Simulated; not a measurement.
An input for the program (SiO2 (P2_1)):

```yaml
crystal:
  lattice:
    - [4.9307837218, 0.0, 0.0]
    - [0.0, 8.17971366, 0.0]
    - [-2.3780493166, 0.0, 4.4040313598]
  atoms:
    - { symbol: Si, position: [0.58146214, 0.9377826, 0.34949101] }
    - { symbol: Si, position: [0.74575334, 0.56365971, 0.3062191] }
    - { symbol: Si, position: [0.41853786, 0.4377826, 0.65050899] }
    - { symbol: Si, position: [0.25424666, 0.06365971, 0.6937809] }
    - { symbol: O, position: [0.45117988, 0.94626616, 0.59021594] }
    - { symbol: O, position: [0.65077594, 0.75068899, 0.3094447] }
    - { symbol: O, position: [0.10910545, 0.54541515, 0.53409971] }
    - { symbol: O, position: [0.67750332, 0.51128639, 0.96943849] }
    - { symbol: O, position: [0.54882012, 0.44626616, 0.40978406] }
    - { symbol: O, position: [0.34922406, 0.25068899, 0.6905553] }
    - { symbol: O, position: [0.89089455, 0.04541515, 0.46590029] }
    - { symbol: O, position: [0.32249668, 0.01128639, 0.03056151] }
kpoints:
  mp_grid: { grid: [4, 2, 4] }
hamiltonian:
  xc: lda
  pseudopotentials: { kind: paw, paw: { folder: soft_1 }, xc_functional: pbe }
scf:
  occupations: { method: fixed }
gw:
  n_empty_bands: 160
  ecut_chi: 54
  qp_bands: [v4, c4]
  qp_kpoints: band_edges
  screening: { model: contour_deformation }
```

```sh
dft run input.yaml --threads 3 --pin off --max-ram 92160MiB --backend cuda --events-out ev --progress --plain --runs-dir out --devices 1 --max-vram 13GiB
```

Q: Estimate wall time and host memory on 1 × NVIDIA H100 80GB HBM3 (shared by 6 runs) with 3 threads of AMD EPYC 7R13 (Zen 3), shared host.

It took 35 s; on shared hardware allow 18 s to 70 s. Peak host memory was 1.4 GiB. The sizes that set the cost: 3479 plane waves a state, 20 irreducible k points, 192 bands summed, 149 plane waves in the screening and 10 SCF cycles.

The screening grows as filled bands × empty bands × pairs of k points, times the square of the screening basis for the matrix.

[Paths, hosts, dates, memory and timing lines, banners, echoed tables and standing remarks are left out of the program output.]

[Logs are printed without paths, hosts, clocks, repeated set-up lines and the standing remarks that a program may print on its own settings, such as how far it seeks lower states.]

[Runs of the session that timed out or met a known fault of the program may be left out.]

[Cells called generated may have been cut or substituted from an entry of the Crystallography Open Database or the Materials Project.]

[Hosts, paths, dates, database ids (printed as entryN), source tags and the programs' standing remarks are cut or masked in the printed files.]
